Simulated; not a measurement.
**SnO2 (Cassiterite) under biaxial strain, [001] free**

How do the gap, the valleys and the masses of SnO2 (Cassiterite) change in a film strained to its substrate, grown along [001]? The cell was relaxed beforehand at this level; its volume lies 1.3 % over that of the starting entry.

Program: an electronic-structure code. Level of theory: DFT r2SCAN, scalar-relativistic, plane waves, PAW; PAW set soft_1. Results are calculated unless marked as measured.

## 1. Set-up

Symmetry: P4_2/mnm, No. 136, tetragonal system. Conventional cell: a = 4.758 Å, b = 4.758 Å, c = 3.200 Å, α = 90.00°, β = 90.00°, γ = 90.00°. Sn has 6 O at 2.06 to 2.07 Å nearest. Nearest to O lie 3 Sn at 2.06 to 2.07 Å. Farther neighbours and most contacts between anions are not listed.

## 2. Tighter thresholds

The runs that follow take small differences, which need a base closer to rest than an ordinary relaxation gives.

The input, input.yaml:

```yaml
crystal:
  lattice:
    - [4.7582826507, 0.0, 0.0]
    - [0.0, 4.7582826507, 0.0]
    - [0.0, 0.0, 3.2000342779]
  atoms:
    - { symbol: Sn, position: [0.0, 0.0, 0.0] }
    - { symbol: Sn, position: [0.5, 0.5, 0.5] }
    - { symbol: O, position: [0.3059045337, 0.3059045337, 0.0] }
    - { symbol: O, position: [0.1940954663, 0.8059045337, 0.5] }
    - { symbol: O, position: [0.6940954663, 0.6940954663, 0.0] }
    - { symbol: O, position: [0.8059045337, 0.1940954663, 0.5] }
kpoints:
  mp_grid: { grid: [6, 6, 8] }
hamiltonian:
  xc: r2scan
  pseudopotentials: { kind: paw, paw: { folder: soft_1 } }
scf:
  occupations: { method: fixed }
output:
  forces: true
  stress: true
  eigenvalues: true
basis:
  ecutwfc: 600.0
relax:
  adjacent_minimum: "off"
  f_tol: 0.001
  max_steps: 60
  cell: { stress_tol: 0.01 }
```

Launch:

```
$ dft run input.yaml --threads 4 --pin off --max-ram 9216MiB --backend cpu --events-out ev --progress --plain --runs-dir out
```

Numbers of over 12 decimals in the logs are rounded to 6 here.

Output:

```text
Engine: dft, x86_64-unknown-linux-gnu
Pseudopotentials: kind: paw
Pseudopotential: Sn, paw, valence charge 14, recommended cutoff 500 eV (meta_gga), soft_1/Sn.paw
Pseudopotential: O, paw, valence charge 6, recommended cutoff 500 eV (meta_gga), soft_1/O.paw
Functional definition: r2SCAN
  parameter k0 = 0.174
  parameter k1 = 0.065
  parameter a1 = 4.9479
[...]
cell:  # Å, volume = 72.4528 Å³
    - [4.7582826507, 0.0, 0.0]
    - [0.0, 4.7582826507, 0.0]
    - [0.0, 0.0, 3.2000342779]
  atoms:
    - { symbol: Sn, position: [0.0, 0.0, 0.0] }
    - { symbol: Sn, position: [0.5, 0.5, 0.5] }
    - { symbol: O, position: [0.3059045337, 0.3059045337, 0.0] }
    - { symbol: O, position: [0.194095, 0.8059045337, 0.5] }
    - { symbol: O, position: [0.6940954663, 0.6940954663, 0.0] }
    - { symbol: O, position: [0.8059045337, 0.194095, 0.5] }
[key lines of the parts left out:]
SCF converged after 5 iterations
Free energy (F): -14352.578979 eV
Fermi energy:    8.933441 eV
P = ⅓ Tr σ = 0.0028 GPa (0.028 kbar)
```

Run time: 16 s. Hardware: 4 threads of Intel Xeon at 2.70GHz, shared host; peak memory 0.68 GiB.

Little changed from the start: no atom moved by 0.005 Å and no cell edge by 0.1 %.

This step gave:

```
free energy                         : -14352.5790 eV
pressure                            : 0.002778 GPa
energy per atom                     : -2392.0965 eV
volume per atom                     : 12.08 Å³/atom
VBM k                               : 0, 0, 0
CBM k                               : 0, 0, 0
gap on the ground-state mesh        : 1.794 eV
direct gap on the ground-state mesh : 1.794 eV
```

## 3. Cell, strain +0 %

The free atoms are relaxed at fixed cell.

The unstrained member of the series.

Changes to input.yaml since step 2:

```diff
@@ -18,3 +18,3 @@
 scf:
-  occupations: { method: fixed }
+  occupations: { method: gaussian, width: 0.02 }
 output:
@@ -29,2 +29 @@
   max_steps: 60
-  cell: { stress_tol: 0.01 }
```

Output:

```text
[...]
F+E_penalty+E_count = -14352.57897899 eV   max|allowed force component| = 8.857e-5 eV/Å
  atoms:
    - { symbol: Sn, position: [0.0, 0.0, 0.0] }
    - { symbol: Sn, position: [0.5, 0.5, 0.5] }
    - { symbol: O, position: [0.3059045337, 0.3059045337, 0.0] }
    - { symbol: O, position: [0.194095, 0.8059045337, 0.5] }
    - { symbol: O, position: [0.6940954663, 0.6940954663, 0.0] }
    - { symbol: O, position: [0.8059045337, 0.194095, 0.5] }
[key lines of the parts left out:]
SCF converged after 2 iterations
Free energy (F): -14352.578979 eV
Fermi energy:    9.830665 eV
P = ⅓ Tr σ = 0.0027 GPa (0.027 kbar)
```

Wall time 18 s (4 threads); peak memory 0.69 GiB; 63 s of CPU time.

Hardly anything moved in the relaxation; the energy changed by under 0.2 meV an atom.

The pressure is 0.00 GPa.

## 4. Band edges, strain +0 %

The curvature is taken from levels at small steps around each extremum, in 13 directions and at two step lengths.

input.yaml, the sections that differ from step 3:

```yaml
scf:
  occupations: { method: gaussian, width: 0.01 }
  n_extra_bands: 12
output:
  eigenvalues: true
  eigenstates:
    kpoints:
      - [0.0, 0.0, 0.0]
      - [0.006058434, 0.0, 0.0]
      - [0.0, 0.006058434, 0.0]
      - [0.0, 0.0, 0.00407441]
      - [0.00428396, 0.00428396, 0.0]
      - [0.00428396, -0.00428396, 0.0]
      - [0.00428396, 0.0, 0.002881043]
      - [0.00428396, 0.0, -0.002881043]
      [... 98 more points cut here ...]
checkpoint:
  read: start.run
  write: ck
  compress: false
  write_wavefunctions: false
  write_every: 100000
# crystal, kpoints, hamiltonian, basis: as in step 3
# relax: removed
```

Output:

```text
[...]
Crystal: 6 atoms, lattice volume = 72.453 Å³
Basis set: ecut = 600 eV, 2441 PW (Γ), exchange–correlation on 160×160×108 points (64 copies of the dense FFT grid, shifted against one another)
Bands: 38, of which v1, the nominal top of the filled ones, is band 26 counted from 1 (25 counted from 0)
Symmetry: 16 space group operations
[...]
k-points: 50 of 288
[...]
--- Band table (eV; the first three rows and the last of 50) ---
  k-point 0: bands = [... 22 lower, 7.7365, 8.1652, 8.1652, 8.9334, 10.7279, 15.7753, 15.9895, 15.9895, ... 8 higher]
  k-point 1: bands = [... 22 lower, 7.1720, 8.1987, 8.1987, 8.8021, 11.6617, 16.0993, 16.6470, 16.6470, ... 8 higher]
  k-point 2: bands = [... 22 lower, 6.4925, 8.0944, 8.0944, 8.4312, 13.3023, 16.5827, 18.1185, 18.1185, ... 8 higher]
  k-point 49: bands = [... 22 lower, 7.9847, 7.9847, 8.0855, 8.0855, 14.4681, 14.4681, 18.5860, 18.5860, ... 8 higher]
[key lines of the parts left out:]
SCF converged after 2 iterations
Free energy (F): -14352.578979 eV
Fermi energy:    9.830662 eV
```

The job ended after 12 s (4 threads; peak memory 0.66 GiB).

Principal masses from central differences at 0.008 and 0.03 1/Å; none where several bands meet, where no mass tensor could be fitted or where the gap at the point is too small for a parabola. Band extrema:

```csv
band,point,k1,k2,k3,valleys in the zone,degeneracy,E - E_VBM (eV),direct gap there (eV),m1 (m_e),m2 (m_e),m3 (m_e),DOS mass of one valley (m_e),conductivity mass (m_e),non-parabolicity (1/eV)
conduction,Γ,0,0,0,1,1,1.794,1.794,0.194,0.23,0.23,0.217,0.217,-
valence,Γ,0,0,0,1,1,0,1.794,1.31,1.31,1.73,1.44,1.42,-
```

The gap is 1.794 eV.

## 5. Cell, strain -0.5 %

The strain in the plane is imposed. The free axis is adjusted in a few runs until its stress vanishes, with the ions relaxed where symmetry leaves them free; the last run is shown.

The cell differs from the one that the last finished run ended in (a 4.758 → 4.734 Å, b 4.758 → 4.734 Å, c 3.200 → 3.211 Å).

The input, input.yaml:

```yaml
crystal:
  lattice:
    - [4.7344912374, 0.0, 0.0]
    - [0.0, 4.7344912374, 0.0]
    - [0.0, 0.0, 3.2113430372]
  atoms:
    - { symbol: Sn, position: [0.0, 0.0, 0.0] }
    - { symbol: Sn, position: [0.5, 0.5, 0.5] }
    - { symbol: O, position: [0.3059045337, 0.3059045337, 0.0] }
    - { symbol: O, position: [0.1940954663, 0.8059045337, 0.5] }
    - { symbol: O, position: [0.6940954663, 0.6940954663, 0.0] }
    - { symbol: O, position: [0.8059045337, 0.1940954663, 0.5] }
kpoints:
  mp_grid: { grid: [6, 6, 8] }
hamiltonian:
  xc: r2scan
  pseudopotentials: { kind: paw, paw: { folder: soft_1 } }
scf:
  occupations: { method: gaussian, width: 0.02 }
output:
  forces: true
  stress: true
  eigenvalues: true
basis:
  ecutwfc: 600.0
relax:
  adjacent_minimum: "off"
  f_tol: 0.001
  max_steps: 60
```

Output:

```text
[...]
Crystal: 6 atoms, lattice volume = 71.984 Å³
Basis set: ecut = 600 eV, 2425 PW (Γ), exchange–correlation on 160×160×108 points (64 copies of the dense FFT grid, shifted against one another)
Bands: 32, of which v1, the nominal top of the filled ones, is band 26 counted from 1 (25 counted from 0)
Symmetry: 16 space group operations
[...]
--- Relaxed structure (2 steps of the walk, 2 accepted, 0 SCFs on fresh bases) ---
  F+E_penalty+E_count = -14352.57527589 eV   max|allowed force component| = 9.245e-4 eV/Å
  atoms:
    - { symbol: Sn, position: [0.0, 0, 0.0] }
    - { symbol: Sn, position: [0.500000, 0.500000, 0.5] }
    - { symbol: O, position: [0.305926, 0.305926, 0.0] }
    - { symbol: O, position: [0.194074, 0.805926, 0.5] }
    - { symbol: O, position: [0.694074, 0.694074, 0.0] }
    - { symbol: O, position: [0.805926, 0.194074, 0.5] }
[key lines of the parts left out:]
SCF converged after 2 iterations
Free energy (F): -14352.575276 eV
Fermi energy:    9.955667 eV
P = ⅓ Tr σ = 1.0958 GPa (10.958 kbar)
```

Wall time 20 s (4 threads); peak memory 0.68 GiB; 72 s of CPU time.

No atom moved by 0.005 Å in the relaxation.

With a free strain of +0.35 %, built into this cell, the stress on the free axis is gone.

## 6. Band edges, strain -0.5 %

The input, input.yaml:

```yaml
crystal:
  lattice:
    - [4.7344912374, 0.0, 0.0]
    - [0.0, 4.7344912374, 0.0]
    - [0.0, 0.0, 3.2113430372]
  atoms:
    - { symbol: Sn, position: [0.0, 0.0, 0.0] }
    - { symbol: Sn, position: [0.5, 0.5, 0.5] }
    - { symbol: O, position: [0.3059260957, 0.3059260957, 0.0] }
    - { symbol: O, position: [0.1940739043, 0.8059260957, 0.5] }
    - { symbol: O, position: [0.6940739043, 0.6940739043, 0.0] }
    - { symbol: O, position: [0.8059260957, 0.1940739043, 0.5] }
kpoints:
  mp_grid: { grid: [6, 6, 8] }
hamiltonian:
  xc: r2scan
  pseudopotentials: { kind: paw, paw: { folder: soft_1 } }
scf:
  occupations: { method: gaussian, width: 0.01 }
  n_extra_bands: 12
output:
  eigenvalues: true
  eigenstates:
    kpoints:
      - [0.0, 0.0, 0.0]
      - [0.006028141, 0.0, 0.0]
      - [0.0, 0.006028141, 0.0]
      - [0.0, 0.0, 0.004088809]
      - [0.00426254, 0.00426254, 0.0]
      - [0.00426254, -0.00426254, 0.0]
      - [0.00426254, 0.0, 0.002891225]
      - [0.00426254, 0.0, -0.002891225]
      [... 98 more points cut here ...]
basis:
  ecutwfc: 600.0
checkpoint:
  read: start.run
  write: ck
  compress: false
  write_wavefunctions: false
  write_every: 100000
```

Output:

```text
[...]
Crystal: 6 atoms, lattice volume = 71.984 Å³
Basis set: ecut = 600 eV, 2425 PW (Γ), exchange–correlation on 160×160×108 points (64 copies of the dense FFT grid, shifted against one another)
Bands: 38, of which v1, the nominal top of the filled ones, is band 26 counted from 1 (25 counted from 0)
Symmetry: 16 space group operations
[...]
k-points: 50 of 288
[...]
--- Band table (eV; the first three rows and the last of 50) ---
  k-point 0: bands = [... 22 lower, 7.8203, 8.2706, 8.2706, 9.0325, 10.8788, 15.8555, 16.0664, 16.0664, ... 8 higher]
  k-point 1: bands = [... 22 lower, 7.2605, 8.3018, 8.3018, 8.8986, 11.8070, 16.1859, 16.7223, 16.7223, ... 8 higher]
  k-point 2: bands = [... 22 lower, 6.6244, 8.1938, 8.1938, 8.5216, 13.4533, 16.6968, 18.1939, 18.1939, ... 8 higher]
  k-point 49: bands = [... 22 lower, 8.0877, 8.0877, 8.1915, 8.1915, 14.6454, 14.6454, 18.7245, 18.7245, ... 8 higher]
[key lines of the parts left out:]
SCF converged after 2 iterations
Free energy (F): -14352.575276 eV
Fermi energy:    9.955664 eV
```

Wall time 14 s (4 threads); peak memory 0.67 GiB.

Principal masses from central differences at 0.008 and 0.03 1/Å; none where several bands meet, where no mass tensor could be fitted or where the gap at the point is too small for a parabola. Band extrema:

```
      band  point  k1  k2  k3  valleys in the zone  degeneracy  E - E_VBM (eV)  direct gap there (eV)  m1 (m_e)  m2 (m_e)  m3 (m_e)  DOS mass of one valley (m_e)  conductivity mass (m_e)  non-parabolicity (1/eV)
conduction      Γ   0   0   0                    1           1           1.846                  1.846     0.195      0.23      0.23                         0.218                    0.217                        -
   valence      Γ   0   0   0                    1           1               0                  1.846      1.31      1.31      1.68                          1.42                     1.41                        -
```

The gap is 1.846 eV, +52 meV against the first member of the series.

## 7. Cell, strain +0.5 %

The cell differs from the one that the last finished run ended in (a 4.734 → 4.782 Å, b 4.734 → 4.782 Å, c 3.211 → 3.189 Å).

The input, input.yaml:

```yaml
crystal:
  lattice:
    - [4.782074064, 0.0, 0.0]
    - [0.0, 4.782074064, 0.0]
    - [0.0, 0.0, 3.1891510071]
  atoms:
    - { symbol: Sn, position: [0.0, 0.0, 0.0] }
    - { symbol: Sn, position: [0.5, 0.5, 0.5] }
    - { symbol: O, position: [0.3059045337, 0.3059045337, 0.0] }
    - { symbol: O, position: [0.1940954663, 0.8059045337, 0.5] }
    - { symbol: O, position: [0.6940954663, 0.6940954663, 0.0] }
    - { symbol: O, position: [0.8059045337, 0.1940954663, 0.5] }
kpoints:
  mp_grid: { grid: [6, 6, 8] }
hamiltonian:
  xc: r2scan
  pseudopotentials: { kind: paw, paw: { folder: soft_1 } }
scf:
  occupations: { method: gaussian, width: 0.02 }
output:
  forces: true
  stress: true
  eigenvalues: true
basis:
  ecutwfc: 600.0
relax:
  adjacent_minimum: "off"
  f_tol: 0.001
  max_steps: 60
```

Output:

```text
[...]
Crystal: 6 atoms, lattice volume = 72.930 Å³
Basis set: ecut = 600 eV, 2457 PW (Γ), exchange–correlation on 160×160×108 points (64 copies of the dense FFT grid, shifted against one another)
Bands: 32, of which v1, the nominal top of the filled ones, is band 26 counted from 1 (25 counted from 0)
Symmetry: 16 space group operations
[...]
--- Relaxed structure (3 steps of the walk, 3 accepted, 0 SCFs on fresh bases) ---
  F+E_penalty+E_count = -14352.57538794 eV   max|allowed force component| = 3.326e-4 eV/Å
  atoms:
    - { symbol: Sn, position: [0, 0, 0.0] }
    - { symbol: Sn, position: [0.500000, 0.500000, 0.5] }
    - { symbol: O, position: [0.305912, 0.305912, 0.0] }
    - { symbol: O, position: [0.194088, 0.805912, 0.5] }
    - { symbol: O, position: [0.694088, 0.694088, 0.0] }
    - { symbol: O, position: [0.805912, 0.194088, 0.5] }
[key lines of the parts left out:]
SCF converged after 2 iterations
Free energy (F): -14352.575388 eV
Fermi energy:    9.704938 eV
P = ⅓ Tr σ = -1.0531 GPa (-10.531 kbar)
```

Elapsed: 22 s, on 4 threads; peak memory 0.68 GiB; 75 s of CPU time.

No atom moved by 0.005 Å in the relaxation.

With a free strain of -0.34 %, built into this cell, the stress on the free axis is gone.

## 8. Band edges, strain +0.5 %

The input, input.yaml:

```yaml
crystal:
  lattice:
    - [4.782074064, 0.0, 0.0]
    - [0.0, 4.782074064, 0.0]
    - [0.0, 0.0, 3.1891510071]
  atoms:
    - { symbol: Sn, position: [0.0, 0.0, 0.0] }
    - { symbol: Sn, position: [0.5, 0.5, 0.5] }
    - { symbol: O, position: [0.3059123067, 0.3059123067, 0.0] }
    - { symbol: O, position: [0.1940876933, 0.8059123067, 0.5] }
    - { symbol: O, position: [0.6940876933, 0.6940876933, 0.0] }
    - { symbol: O, position: [0.8059123067, 0.1940876933, 0.5] }
kpoints:
  mp_grid: { grid: [6, 6, 8] }
hamiltonian:
  xc: r2scan
  pseudopotentials: { kind: paw, paw: { folder: soft_1 } }
scf:
  occupations: { method: gaussian, width: 0.01 }
  n_extra_bands: 12
output:
  eigenvalues: true
  eigenstates:
    kpoints:
      - [0.0, 0.0, 0.0]
      - [0.006088726, 0.0, 0.0]
      - [0.0, 0.006088726, 0.0]
      - [0.0, 0.0, 0.004060553]
      - [0.004305379, 0.004305379, 0.0]
      - [0.004305379, -0.004305379, 0.0]
      - [0.004305379, 0.0, 0.002871245]
      - [0.004305379, 0.0, -0.002871245]
      [... 98 more points cut here ...]
basis:
  ecutwfc: 600.0
checkpoint:
  read: start.run
  write: ck
  compress: false
  write_wavefunctions: false
  write_every: 100000
```

Output:

```text
[...]
Crystal: 6 atoms, lattice volume = 72.930 Å³
Basis set: ecut = 600 eV, 2457 PW (Γ), exchange–correlation on 160×160×108 points (64 copies of the dense FFT grid, shifted against one another)
Bands: 38, of which v1, the nominal top of the filled ones, is band 26 counted from 1 (25 counted from 0)
Symmetry: 16 space group operations
[...]
k-points: 50 of 288
[...]
--- Band table (eV; the first three rows and the last of 50) ---
  k-point 0: bands = [... 22 lower, 7.6525, 8.0593, 8.0593, 8.8331, 10.5768, 15.6900, 15.9101, 15.9101, ... 8 higher]
  k-point 1: bands = [... 22 lower, 7.0832, 8.0953, 8.0953, 8.7045, 11.5157, 16.0075, 16.5687, 16.5687, ... 8 higher]
  k-point 2: bands = [... 22 lower, 6.3600, 7.9948, 7.9948, 8.3399, 13.1499, 16.4633, 18.0384, 18.0384, ... 8 higher]
  k-point 49: bands = [... 22 lower, 7.8813, 7.8813, 7.9797, 7.9797, 14.2915, 14.2915, 18.4448, 18.4448, ... 8 higher]
[key lines of the parts left out:]
SCF converged after 2 iterations
Free energy (F): -14352.575388 eV
Fermi energy:    9.704935 eV
```

Run time: 14 s. Hardware: 4 threads; peak memory 0.66 GiB.

Principal masses from central differences at 0.008 and 0.03 1/Å; none where several bands meet, where no mass tensor could be fitted or where the gap at the point is too small for a parabola. Band extrema:

```
      band  point  k1  k2  k3  valleys in the zone  degeneracy  E - E_VBM (eV)  direct gap there (eV)  m1 (m_e)  m2 (m_e)  m3 (m_e)  DOS mass of one valley (m_e)  conductivity mass (m_e)  non-parabolicity (1/eV)
conduction      Γ   0   0   0                    1           1           1.744                  1.744     0.193     0.231     0.231                         0.217                    0.217                        -
   valence      Γ   0   0   0                    1           1               0                  1.744      1.31      1.31      1.77                          1.45                     1.43                        -
```

The gap is 1.744 eV, -51 meV against the first member of the series.

## 9. Cell, strain -1 %

The cell differs from the one that the last finished run ended in (a 4.782 → 4.711 Å, b 4.782 → 4.711 Å, c 3.189 → 3.223 Å).

The input, input.yaml:

```yaml
crystal:
  lattice:
    - [4.7106998242, 0.0, 0.0]
    - [0.0, 4.7106998242, 0.0]
    - [0.0, 0.0, 3.2231394494]
  atoms:
    - { symbol: Sn, position: [0.0, 0.0, 0.0] }
    - { symbol: Sn, position: [0.5, 0.5, 0.5] }
    - { symbol: O, position: [0.3059045337, 0.3059045337, 0.0] }
    - { symbol: O, position: [0.1940954663, 0.8059045337, 0.5] }
    - { symbol: O, position: [0.6940954663, 0.6940954663, 0.0] }
    - { symbol: O, position: [0.8059045337, 0.1940954663, 0.5] }
kpoints:
  mp_grid: { grid: [6, 6, 8] }
hamiltonian:
  xc: r2scan
  pseudopotentials: { kind: paw, paw: { folder: soft_1 } }
scf:
  occupations: { method: gaussian, width: 0.02 }
output:
  forces: true
  stress: true
  eigenvalues: true
basis:
  ecutwfc: 600.0
relax:
  adjacent_minimum: "off"
  f_tol: 0.001
  max_steps: 60
```

Output:

```text
[...]
Crystal: 6 atoms, lattice volume = 71.524 Å³
Basis set: ecut = 600 eV, 2401 PW (Γ), exchange–correlation on 160×160×108 points (64 copies of the dense FFT grid, shifted against one another)
Bands: 32, of which v1, the nominal top of the filled ones, is band 26 counted from 1 (25 counted from 0)
Symmetry: 16 space group operations
[...]
--- Relaxed structure (3 steps of the walk, 3 accepted, 0 SCFs on fresh bases) ---
  F+E_penalty+E_count = -14352.56404562 eV   max|allowed force component| = 1.503e-5 eV/Å
  atoms:
    - { symbol: Sn, position: [0, 0, 0.0] }
    - { symbol: Sn, position: [0.5, 0.5, 0.500000] }
    - { symbol: O, position: [0.306007, 0.306007, 0.0] }
    - { symbol: O, position: [0.193993, 0.806007, 0.500000] }
    - { symbol: O, position: [0.693993, 0.693993, 0.0] }
    - { symbol: O, position: [0.806007, 0.193993, 0.500000] }
[key lines of the parts left out:]
SCF converged after 2 iterations
Free energy (F): -14352.564046 eV
Fermi energy:    10.079609 eV
P = ⅓ Tr σ = 2.2255 GPa (22.255 kbar)
```

Elapsed: 25 s, on 4 threads; peak memory 0.69 GiB.

Hardly anything moved in the relaxation; the energy changed by under 0.2 meV an atom.

With a free strain of +0.72 %, built into this cell, the stress on the free axis is gone.

[end of part 1 of 3]

[Launcher and loader lines and one remark on files are left out of these logs.]

[Logs are printed without paths, hosts, clocks, repeated set-up lines and the standing remarks that a program may print on its own settings, such as how far it seeks lower states.]

[Hosts, paths, dates, database ids (printed as entryN), source tags and the programs' standing remarks are cut or masked in the printed files.]
